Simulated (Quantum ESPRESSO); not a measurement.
Computed results, one entry a study.

```cif
data_sc
_symmetry_space_group_name_H-M 'P6_3/mmc'
_symmetry_Int_Tables_number 194
_cell_length_a 3.3176
_cell_length_b 3.3176
_cell_length_c 5.1650
_cell_angle_alpha 90.000
_cell_angle_beta 90.000
_cell_angle_gamma 120.000
_cell_volume 49.23
loop_
_atom_site_label
_atom_site_type_symbol
_atom_site_symmetry_multiplicity
_atom_site_Wyckoff_symbol
_atom_site_fract_x
_atom_site_fract_y
_atom_site_fract_z
_atom_site_occupancy
Sc1 Sc 2 c 0.33333 0.66667 0.25000 1
_calc_subject 'Wannier-interpolated electron–phonon scattering in Sc (P6_3/mmc)'
_calc_method 'DFT PBE, scalar-relativistic, plane waves, PseudoDojo 0.4.1 norm-conserving pseudopotentials'
_calc_program 'Quantum ESPRESSO 7.5'
_calc_settings_of_one_run 'cutoff 1061.2 eV, cold occupations, smearing width 0.2721 eV, n Wannier 18, projections Sc: s;p;d, frozen window top 2.5 eV over the Fermi level, coarse k mesh 9×9×6, 3×3×2 q-mesh, 9×9×6 k-mesh, fine q mesh 13×13×7, fine mesh 26×26×14, delta width 0 eV; 0 is adaptive, window 0.32 eV, temperatures (150, 200, 273, 300, 400, 500) K'
_calc_cost '12 runs, 73 min in all on 8 MPI ranks of Arm Neoverse V2, shared host (the runs of this entry)'
_calc_notes 'The last refinement of the mesh moved the resistivity by 11 %, so it is not converged, and no rank of the meshes against a measured value means much. Between 150 and 500 K the resistivity rises by a factor of 3.58, against 3.33 for a straight line through the origin. The q mesh of ph.x (3×3×2), the k mesh and smearing of the ground state (9×9×6) and EPW’s coarse k mesh (9×9×6) were not varied. Only scattering by harmonic phonons counts; impurities, grain boundaries and thermal expansion are left out, and μ* is typed.'
_calc_wannier_functions_band_error '18 functions; 1 meV r.m.s.'
_calc_coupling_constant_lambda_fine_k_26x26x14_q_13x13x7_width_0p1_ev_window_0p41_ev '0.523'
_calc_omega_log '17.3 meV'
_calc_tc_at_mu_star_0p13_allen_dynes '1.9 K'
_calc_resistivity_at_300_k_20x20x10 '62.3 μΩ cm'
_calc_resistivity_at_300_k_26x26x14 '55.4 μΩ cm'
```

[The logs of pw.x and epw.x are selected lines.]

[Logs are printed without paths, hosts, clocks, repeated set-up lines and the standing remarks that a program may print on its own settings, such as how far it seeks lower states.]

[Hosts, paths, dates, database ids (printed as entryN), source tags and the programs' standing remarks are cut or masked in the printed files.]
